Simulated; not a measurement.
**Computing U for Mn in Mn3Si**

Linear response gives U from how a shell's filling answers a small shift of its potential. The runs below do this for Mn3Si.

Method: functionals named at each step; plane waves, collinear spin, no spin–orbit coupling.

## 1. The starting structure

It takes space group Fm-3m (No. 225, cubic). Conventional cell: a = 5.722 Å, b = 5.722 Å, c = 5.722 Å, α = 90.00°, β = 90.00°, γ = 90.00°. Nearest to Mn lie 8 Mn at 2.48 Å and 6 Si at 2.86 Å. Nearest to Mn lie 4 Si at 2.48 Å and 4 Mn at 2.48 Å. Si has 14 Mn at 2.48 to 2.86 Å nearest. Farther neighbours are not listed.

## 2. The reference order

The response depends on the magnetic state, so a state is chosen first.

3 starts were run under PBE; the lowest per atom is taken, and its run is shown. Energies are taken at zero occupation width.

File input.yaml:

```yaml
crystal:
  lattice:
    - [0.0, 2.861, 2.861]
    - [2.861, 0.0, 2.861]
    - [2.861, 2.861, 0.0]
  atoms:
    - { symbol: Mn, position: [0.5, 0.5, 0.5], spin: 3.5 }
    - { symbol: Mn, position: [0.25, 0.25, 0.25], spin: 3.5 }
    - { symbol: Mn, position: [0.75, 0.75, 0.75], spin: 3.5 }
    - { symbol: Si, position: [0.0, 0.0, 0.0] }
magnetization:
  spin_polarized: true
kpoints:
  mp_grid: { grid: [12, 12, 12] }
hamiltonian:
  xc: pbe
scf:
  occupations: { method: fermi_dirac, width: 0.09 }
output:
  eigenvalues: true
```

Run with:

```bash
$ dft run input.yaml --threads 4 --pin off --max-ram 8192MiB --backend cpu --events-out ev --progress --plain --runs-dir out
```

Numbers of over 12 decimals in the logs are rounded to 6 here.

The log of the run:

```text
Engine: dft, aarch64-unknown-linux-gnu
Pseudopotentials: kind: paw
Pseudopotential: Mn, paw, valence charge 15, recommended cutoff 420 eV (normal), Mn.paw
Pseudopotential: Si, paw, valence charge 4, recommended cutoff 420 eV (normal), Si.paw
Functional definition: PBE
  parameter kappa = 0.804
  parameter beta = 0.066725
  exchange = pbe_x(kappa = kappa, mu = beta*pi^2/3)
  correlation = pbe_c(beta = beta)
Crystal: 4 atoms, lattice volume = 46.836 Å³
Basis set: ecut = 420 eV, 941 PW (Γ)
Bands: 36, of which v1, the nominal top of the filled ones, is band 25 counted from 1 (24 counted from 0)
Symmetry: 48 space group operations
Space group: Fm-3m (ITA 225), of the structure as read, at distance tolerance 3.6e-5 Å
Magnetic group: BNS 225.116 (UNI 1618), of the structure as read, at distance tolerance 3.6e-5 Å
k-points: 72 of 1728
Non-local potential: Mn, projectors of the file, l = 0: 3, l = 1: 2, l = 2: 3, l = 3: 1
Non-local potential: Si, projectors of the file, l = 0: 2, l = 1: 2, l = 2: 2
PAW form: soft (Blöchl's): semilocal exchange-correlation on the pseudo side does not see the compensation charge
PAW one-centre angular grid: Mn, 590 points (default); XC on 64 Gauss nodes
PAW one-centre angular grid: Si, 110 points (default); XC on 64 Gauss nodes
Initial density: superposition of atomic densities (chi_scale 0.1, normalization cell)
Starting moments: Σ|m| = 10.5 μB on 3 of 4 sites
Initial wavefunctions: pseudopotential atomic-orbital guess
Functional: x = pbe(κ = 0.804, μ = 0.219515), c = pbe(β = 0.066725)
[...]
SCF converged after 15 iterations
Magnetization: 1.0216 μB (25.0108 up, 23.9892 down)
Absolute magnetization: 4.4921 μB (∫|ρ↑−ρ↓|, with the PAW one-centre terms)
Spin contamination: 1.3792 ħ² per cell (⟨S²⟩ above its minimum at these occupations)
Per-site moments (μB) at R_I (Å): [(2.564981, 1.022051), (-0.812142, 1.022051), (-0.812142, 1.022051), (0.039990, 1.022051)]
Free energy (F): -12333.596861 eV
Harris-Foulkes:  -12333.596861 eV  (|F-HF|=2.60e-8)
Internal energy: -12333.521401 eV  (E = F + TS)
E sigma→0 (E₀):  -12333.559131 eV
Entropy (-TS):   -0.075460 eV (-18.865 meV/atom)
Fermi energy:    17.264576 eV
--- Per-component energies (eV) ---
  E_band       = -562.419027
  E_kinetic    = 966.456994
  E_local      = -5739.905194  (includes V_loc(G=0)·N_el)
  E_nonlocal   = 743.329586
  E_hartree    = 2426.182484
  E_xc         = -401.506917
  E_vxc        = -490.528535  (∫ρ·V_xc dr)
  E_paw        = -4409.810902  (= ΣΔE_a)
  E_vpaw       = -894.134614  (= ΣTr[D̂ρ^β])
  E_aug_tail   = -0.000021  (compensation charges beyond the density's cutoff)
  E_ewald      = -5918.267432
  E_smearing   = -0.075460  (= −TS)
  E_closure    = -0.000000  (closes the sum)
  Σ components = -12333.596861   (vs F -12333.596861, Δ=0.00e0)
--- Band table (eV; the first three rows and the last of 144) ---
  k-point 0 ↑: bands = [... 21 lower, 17.1077, 17.1077, 18.0313, 18.0313, 18.0313, 18.5140, 18.5140, 20.6509, ... 7 higher]
  k-point 1 ↑: bands = [... 21 lower, 17.0930, 17.0930, 17.9003, 17.9430, 17.9430, 18.5052, 18.5052, 20.7061, ... 7 higher]
  k-point 2 ↑: bands = [... 21 lower, 17.0507, 17.0507, 17.6306, 17.7293, 17.7293, 18.4441, 18.4441, 20.6704, ... 7 higher]
  k-point 71 ↓: bands = [... 21 lower, 15.7336, 16.2488, 16.4689, 18.2315, 18.2315, 18.3837, 18.3837, 18.7507, ... 7 higher]
```

The job ended after 6.5 s (4 threads of Arm Neoverse V2, shared host; peak memory 0.51 GiB).

Reading the cycles: dr2 is the Hartree energy of the density residual (eV), the measure of convergence; HF is the Harris–Foulkes estimate of the energy, which meets the free energy F at convergence.

```
                           start  atoms        final state  energy (meV an atom)
                    parallel +++      4      ferrimagnetic                   0.0
compensated q=(0,1/2,1/2) +−+−−+      8  antiferromagnetic                  19.7
  compensated q=(0,0,1/2) +−+−−+      8  antiferromagnetic                  10.8
```

Spin moment in the sphere by atom:

```
atom  spin moment in the sphere (μB)
 Mn1                            2.56
 Mn2                           -0.81
 Mn3                           -0.81
 Si4                            0.04
```

Spin density of the compensated q=(0,1/2,1/2) +−+−−+ start:

Spin density in the ac plane of the conventional cell at fractional y = 0.000, with atoms of Mn and Si within 0.2 Å of it.

Ten even steps from '_' (-3.8 e/Å³) to '@' (3.7 e/Å³), each cell a mean:
```
++++++++++++++##%%**++++++++++++
++++++++++++++++**++++++++++++++
++++++++++++++++++++++++++++++++
++++++++++++++++++++++++++++++++
====++++++++++++++++++++++++++==
======++++++++++++++++++++++====
..--====++++++++++++++++++====::
__::====++++++++++++++++++==--..
::====++++++++++++++++++++====--
====++++++++++++++++++++++++====
==++++++++++++++++++++++++++++==
++++++++++++++++++++++++++++++++
++++++++++++++++++++++++++++++++
++++++++++++++**##++++++++++++++
++++++++++++**%%@@##++++++++++++
```
Columns run along a (5.7 Å), rows up along c (5.7 Å), edges of the conventional cell, whose origin can differ from the input's. Atoms in or near the plane, at fractional coordinates: Mn at (0.50, 0.00), Mn at (0.00, 0.50), Si at (0.00, 0.00), Si at (0.50, 0.50).

## 3. PBE

A run without U, to see what the plain functional makes of this start.

input.yaml, the sections that differ from step 2:

```yaml
crystal:
  lattice:
    - [0.0, 2.861, 2.861]
    - [2.861, 0.0, 2.861]
    - [2.861, 2.861, 0.0]
  atoms:
    - { symbol: Mn, position: [0.5, 0.5, 0.5], spin: 2.8 }
    - { symbol: Mn, position: [0.25, 0.25, 0.25], spin: -0.9 }
    - { symbol: Mn, position: [0.75, 0.75, 0.75], spin: -0.9 }
    - { symbol: Si, position: [0.0, 0.0, 0.0] }
scf:
  occupations: { method: fermi_dirac, width: 0.1 }
# magnetization, kpoints, hamiltonian, output: as in step 2
```

The log of the run:

```text
[...]
Crystal: 4 atoms, lattice volume = 46.836 Å³
Basis set: ecut = 420 eV, 941 PW (Γ)
Bands: 33, of which v1, the nominal top of the filled ones, is band 25 counted from 1 (24 counted from 0)
Symmetry: 48 space group operations
[...]
k-points: 72 of 1728
[...]
Starting moments: Σ|m| = 4.6 μB on 3 of 4 sites
[...]
SCF iter   1: F=—  HF=-12333.222735 eV  |F-HF|=—  |Δ(HF+E_count)|=         —  Δρ=8.08e-2 (↑5.83e-2 ↓8.08e-2)  dr2=4.25e0  dr2_m=7.67e-1  M=1.271 μB ∫|m|=3.149 μB  β_m=0.30  ethr=3.10e-3  ⟨swp⟩=5.0  Hψ=16396  notcnv=0
[...]
SCF iter  13: F=-12333.605839 eV  HF=-12333.605839 eV  |F-HF|=2.13e-8  |Δ(HF+E_count)|=   3.39e-9  Δρ=3.57e-6 (↑3.33e-6 ↓3.57e-6)  dr2=2.27e-8  dr2_m=3.85e-11  M=1.029 μB ∫|m|=4.463 μB  ethr=2.83e-12  ⟨swp⟩=2.0  Hψ=14209  notcnv=0
SCF 1 converged in 13 iterations: F = -12333.605839 eV  dr2 = 2.27e-8
[...]
SCF converged after 13 iterations
Magnetization: 1.0287 μB (25.0144 up, 23.9856 down)
Absolute magnetization: 4.4633 μB (∫|ρ↑−ρ↓|, with the PAW one-centre terms)
[...]
Per-site moments (μB) at R_I (Å): [(2.555761, 1.022051), (-0.803290, 1.022051), (-0.803290, 1.022051), (0.039467, 1.022051)]
Free energy (F): -12333.605839 eV
[...]
Internal energy: -12333.510055 eV  (E = F + TS)
E sigma→0 (E₀):  -12333.557947 eV
Entropy (-TS):   -0.095784 eV (-23.946 meV/atom)
Fermi energy:    17.266254 eV
[...]
--- Band table (eV; the first three rows and the last of 144) ---
  k-point 0 ↑: bands = [... 21 lower, 17.1071, 17.1071, 18.0269, 18.0269, 18.0269, 18.5118, 18.5118, 20.6512, ... 4 higher]
  k-point 1 ↑: bands = [... 21 lower, 17.0924, 17.0924, 17.8959, 17.9389, 17.9389, 18.5028, 18.5028, 20.7058, ... 4 higher]
  k-point 2 ↑: bands = [... 21 lower, 17.0500, 17.0500, 17.6263, 17.7254, 17.7254, 18.4416, 18.4416, 20.6681, ... 4 higher]
  k-point 71 ↓: bands = [... 21 lower, 15.7377, 16.2524, 16.4746, 18.2282, 18.2282, 18.3873, 18.3873, 18.7441, ... 4 higher]
```

The job ended after 5.3 s (4 threads; peak memory 0.51 GiB).

This step gave:

```yaml
magnetization: 1.029 μB
final_state: ferrimagnetic
largest_moment: 2.556 μB
```

The Mn sites end unlike, with moments from 0.80 to 2.56 μB.

## 4. PBE, one cell

The cheapest recipe shifts the site in the one cell.

Changes to input.yaml since step 3:

```diff
@@ -13,5 +13,8 @@
 kpoints:
-  mp_grid: { grid: [12, 12, 12] }
+  mp_grid: { grid: [8, 8, 8] }
 hamiltonian:
   xc: pbe
+  hubbard:
+    sites: [{ species: Mn, l: d, u_eff: linear-response }]
+    projectors: ortho-atomic
 scf:
```

The log of the run:

```text
[...]
davidson cushion auto → off  (block headroom 8 ≥ Hubbard manifold empty extent 8; pin scf.eigensolver.cushion to override)
LR-U cycle 1: input U_eff = [0.000, 0.000, 0.000] eV
Crystal: 4 atoms, lattice volume = 46.836 Å³
Basis set: ecut = 420 eV, 941 PW (Γ)
Bands: 33, of which v1, the nominal top of the filled ones, is band 25 counted from 1 (24 counted from 0)
Symmetry: 48 space group operations
[...]
k-points: 29 of 512
[...]
Starting moments: Σ|m| = 4.6 μB on 3 of 4 sites
[...]
iter 1 solved again at ethr=3.98e-3 eV; its pass at ethr=1.00e-1 eV (dr2=1.95e0 eV) is discarded
[...]
SCF iter   7: F=—  HF=-12333.591185 eV  |F-HF|=—  |Δ(HF+E_count)|=   7.90e-3  Δρ=2.96e-3 (↑2.31e-3 ↓2.96e-3)  dr2=1.28e-2  dr2_m=1.47e-4  M=1.041 μB ∫|m|=4.343 μB  β_m=0.30  ethr=2.73e-5  ⟨swp⟩=3.2  Hψ=4353  notcnv=0  defer=2
[...]
spin-set hold released at iteration 7 (site moments contracting): the magnetisation degrees of freedom join the quasi-Newton model from the next iteration; the mixer history was flushed
SCF iter   8: F=—  HF=-12333.598523 eV  |F-HF|=—  |Δ(HF+E_count)|=   7.34e-3  Δρ=4.19e-3 (↑4.19e-3 ↓2.05e-3)  dr2=1.79e-2  dr2_m=6.85e-4  M=1.043 μB ∫|m|=4.360 μB  β_m=0.30  ethr=2.62e-5  ⟨swp⟩=2.8  Hψ=3794  notcnv=0
[...]
SCF iter  21: F=-12333.605780 eV  HF=-12333.605780 eV  |F-HF|=1.82e-12  |Δ(HF+E_count)|=  1.82e-12  Δρ=6.10e-8 (↑6.10e-8 ↓2.85e-8)  dr2=1.95e-12  dr2_m=2.95e-13  M=1.028 μB ∫|m|=4.466 μB  ethr=1.00e-12  ⟨swp⟩=2.0  Hψ=3432  notcnv=0
SCF 1 converged in 21 iterations: F = -12333.605780 eV  dr2 = 1.95e-12
[...]
Starting moments: Σ|m| = 4.6 μB on 3 of 4 sites; this step starts from the density that it was given
[...]
eigensolver tolerance schedule calibrated: the retry pair's looser diagonalisation under-reported the residual by θ = 0.23 (0.12/decade); ethr = c·dr2/N_el runs at the constant in force after the calibration composes with the one it found (an armed cap, an earlier calibration), c = 6.8e-2
[...]
SCF 2 converged in 13 iterations: F = -12333.533387 eV  dr2 = 2.69e-12
Symmetry: 24 space group operations
k-points: 29 of 512 (time reversal used)
[...]
SCF 3 converged in 17 iterations: F = -12333.528846 eV  dr2 = 3.95e-12
LR-U cycle 1: largest |computed − input| of the U and V asked for = 5.3755 eV
LR-U result after 1 cycle(s), on one cell, whose images are shifted too, at d_alpha = 0.0125 eV:
  orbit [0]: n₀ = 5.7925, χ₀ = -0.8507 eV⁻¹, χ = -0.1588 eV⁻¹, U = 5.121 eV (written back: yes)
  orbit [1, 2]: n₀ = 6.1558, χ₀ = -1.2309 eV⁻¹, χ = -0.1624 eV⁻¹, U = 5.375 eV (written back: yes)
Signs of the perturbation — each orbit's converged response is one sign's alone; on orbit [0], the minus sign is not solved: the plus sign's trace and free energy read its response alike; on orbit [1, 2], the minus sign is not solved: the plus sign's trace and free energy read its response alike
[...]
SCF 4 converged in 18 iterations: F = -12322.661758 eV  dr2 = 1.30e-8
[...]
Symmetry: 8 space group operations
k-points: 59 of 512 (time reversal used)
[...]
SCF 5 converged in 8 iterations: F = -12322.785588 eV  dr2 = 8.04e-9
[...]
SCF 6 converged in 2 iterations: F = -12322.785588 eV  dr2 = 1.46e-9
SCF converged after 2 iterations
Stability not told: the lowest value that the SCF's own minimisation read on its close, 9.0e-2 (residual 1.5e-3), is positive but too near zero to vouch for directions that it does not look along: no lower mode is shown, and none is ruled out
Magnetization: -2.7362 μB (23.1319 up, 25.8681 down)
Absolute magnetization: 11.5375 μB (∫|ρ↑−ρ↓|, with the PAW one-centre terms)
[...]
Per-site moments (μB) at R_I (Å): [(4.002533, 1.022051), (-3.395163, 1.022051), (-3.366227, 1.022051), (0.112961, 1.022051)]
Free energy (F): -12322.785588 eV
[...]
Internal energy: -12322.749793 eV  (E = F + TS)
E sigma→0 (E₀):  -12322.767691 eV
Entropy (-TS):   -0.035796 eV (-8.949 meV/atom)
Fermi energy:    18.580027 eV
[...]
--- Band table (eV; the first three rows and the last of 118) ---
  k-point 0 ↑: bands = [... 21 lower, 17.7106, 17.8201, 20.7338, 21.6616, 21.6616, 21.6717, 21.9531, 22.0129, ... 4 higher]
  k-point 1 ↑: bands = [... 21 lower, 17.6394, 17.7475, 21.2076, 21.2562, 21.2837, 21.4757, 21.9279, 21.9711, ... 4 higher]
  k-point 2 ↑: bands = [... 21 lower, 17.4872, 17.5875, 20.6182, 20.6221, 20.7154, 20.8876, 21.5092, 21.5433, ... 4 higher]
  k-point 58 ↓: bands = [... 21 lower, 13.7904, 13.8345, 14.3846, 15.9301, 16.5518, 19.8139, 19.8523, 20.6195, ... 4 higher]
Occupation matrices written to <dir>
```

Run time: 38 s. Hardware: 4 threads; peak memory 0.89 GiB.

Bare and screened response, and U:

```
           site  electrons  χ₀ (1/eV)  χ (1/eV)  U (eV)
            Mn1      5.792    -0.8507   -0.1588    5.12
Mn2 and 1 alike      6.156     -1.231   -0.1624    5.38
```

For Mn1 the on-site elements alone give 1/χ₀ − 1/χ = 5.12 eV, the inverses of the full matrices 4.41 eV, and the program reports 5.12 eV, after an interpolation towards a dense mesh that it makes on unshifted meshes and on single cells of several shells. The state, moments and gap printed next belong to the closing SCF at this U.

Numbers from this step:

| Item | Value |
| --- | --- |
| magnetization | -2.736 μB |
| final state | ferrimagnetic |
| largest moment | 4.003 μB |

The Mn sites end unlike, with moments from 3.37 to 4.00 μB.

U on Mn is 5.25 eV, as a mean over unlike sites. All images of the site are shifted together here, so the value is not converged.

The run warns that the state on which the response was measured is in doubt.

## 5. PBE, q-mesh 2×2×2

A mesh of wavevectors stands for a supercell in which the shifted site is farther from its images.

Changes to input.yaml since step 4:

```diff
@@ -19,2 +19,3 @@
     projectors: ortho-atomic
+    lr: { qmesh: [2, 2, 2] }
 scf:
```

The log of the run:

```text
[...]
LR-U cycle 1: input U_eff = [0.000, 0.000, 0.000] eV
Crystal: 4 atoms, lattice volume = 46.836 Å³
Basis set: ecut = 420 eV, 941 PW (Γ)
Bands: 33, of which v1, the nominal top of the filled ones, is band 25 counted from 1 (24 counted from 0)
Symmetry: 48 space group operations
[...]
k-points: 29 of 512
[...]
Starting moments: Σ|m| = 4.6 μB on 3 of 4 sites
[...]
SCF iter  21: F=-12333.605780 eV  HF=-12333.605780 eV  |F-HF|=1.82e-12  |Δ(HF+E_count)|=  1.82e-12  Δρ=6.10e-8 (↑6.10e-8 ↓2.85e-8)  dr2=1.95e-12  dr2_m=2.95e-13  M=1.028 μB ∫|m|=4.466 μB  ethr=1.00e-12  ⟨swp⟩=2.0  Hψ=3432  notcnv=0
SCF 1 converged in 21 iterations: F = -12333.605780 eV  dr2 = 1.95e-12
[...]
LR-U reference ψ shed before the perturbed-orbit SCFs — 0.03 GiB of wavefunction and exchange-operator storage released
NSCF: frozen V_eff on 29 k-points
[...]
DFPT response loops at q = (0, 0, -0.5) (fractional): preconditioner auto → Kerker (q_TF=auto, 2.749 Å⁻¹) (partly filled bands, converged f_vac=0.000); β = 1.00, the filter's whole step (`scf.mixing.beta` (0.30) is not read by the response loops under this deck's `scf.mixing.preconditioner`; to damp them name `kerker` or `kerker_dos`, under which they read `scf.mixing.beta`, and type it under 1.00, their step now; both keys bind the ground state too); Broyden in place of MSR1
[...]
LR-U cycle 1: largest |computed − input| of the U and V asked for = 5.4182 eV
LR-U result after 1 cycle(s), on the 2×2×2 q mesh at shift [0, 0, 0]:
[...]
q = [0.0000, 0.0000, 0.0000], weight 0.1250: sites [0, 1] shifted on 29 pairs of k-points with 45 bands, 18 passes, the loops' stops and last bands leave some 4.6e-5 eV⁻¹ in χ
[...]
SCF 2 converged in 18 iterations: F = -12322.612590 eV  dr2 = 7.31e-9
[...]
Symmetry: 8 space group operations
k-points: 59 of 512 (time reversal used)
[...]
SCF 3 converged in 8 iterations: F = -12322.740592 eV  dr2 = 7.55e-9
[...]
SCF 4 converged in 2 iterations: F = -12322.740592 eV  dr2 = 1.49e-9
SCF converged after 2 iterations
[...]
Magnetization: -2.7387 μB (23.1306 up, 25.8694 down)
Absolute magnetization: 11.5451 μB (∫|ρ↑−ρ↓|, with the PAW one-centre terms)
[...]
Per-site moments (μB) at R_I (Å): [(4.004682, 1.022051), (-3.397758, 1.022051), (-3.368106, 1.022051), (0.113382, 1.022051)]
Free energy (F): -12322.740592 eV
[...]
Internal energy: -12322.705122 eV  (E = F + TS)
E sigma→0 (E₀):  -12322.722857 eV
Entropy (-TS):   -0.035470 eV (-8.868 meV/atom)
Fermi energy:    18.582057 eV
[...]
--- Band table (eV; the first three rows and the last of 118) ---
  k-point 0 ↑: bands = [... 21 lower, 17.7027, 17.8152, 20.7339, 21.6803, 21.6803, 21.6907, 21.9735, 22.0344, ... 4 higher]
  k-point 1 ↑: bands = [... 21 lower, 17.6314, 17.7425, 21.2184, 21.2740, 21.2969, 21.4908, 21.9490, 21.9927, ... 4 higher]
  k-point 2 ↑: bands = [... 21 lower, 17.4798, 17.5829, 20.6340, 20.6388, 20.7208, 20.9075, 21.5296, 21.5642, ... 4 higher]
  k-point 58 ↓: bands = [... 21 lower, 13.7744, 13.8334, 14.3741, 15.9195, 16.5448, 19.8186, 19.8572, 20.6219, ... 4 higher]
Occupation matrices written to <dir>
```

The job ended after 1.7 min (4 threads; peak memory 0.89 GiB; 6.7 min of CPU time).

Site by site:

```
           site  electrons  χ₀ (1/eV)  χ (1/eV)  U (eV)
            Mn1      5.792    -0.8924   -0.1612    5.13
Mn2 and 1 alike      6.156     -1.816   -0.1701    5.42
```

For Mn1 the on-site elements alone give 1/χ₀ − 1/χ = 5.08 eV, the inverses of the full matrices 5.02 eV, and the program reports 5.13 eV, after an interpolation towards a dense mesh that it makes on unshifted meshes and on single cells of several shells. The state, moments and gap printed next belong to the closing SCF at this U.

This step gave:

```yaml
magnetization: -2.739 μB
final_state: ferrimagnetic
largest_moment: 4.005 μB
```

The Mn sites end unlike, with moments from 3.37 to 4.00 μB.

U on Mn is 5.28 eV here against 5.25 eV (+0.5 %) in the run that differs in the way the response is sampled alone (PBE, one cell), at 2.8 times its CPU time.

The run warns that the state on which the response was measured is in doubt.

[end of part 1 of 2]

[Logs and program files are shortened in this print: banners, set-up blocks, solver, clock and traceback lines can be left out without a mark of their own.]

[Logs are printed without paths, hosts, clocks, repeated set-up lines and the standing remarks that a program may print on its own settings, such as how far it seeks lower states.]

[Hosts, paths, dates, database ids (printed as entryN), source tags and the programs' standing remarks are cut or masked in the printed files.]

[Where a cell is said to come from a database of computed structures, the database is the Materials Project.]
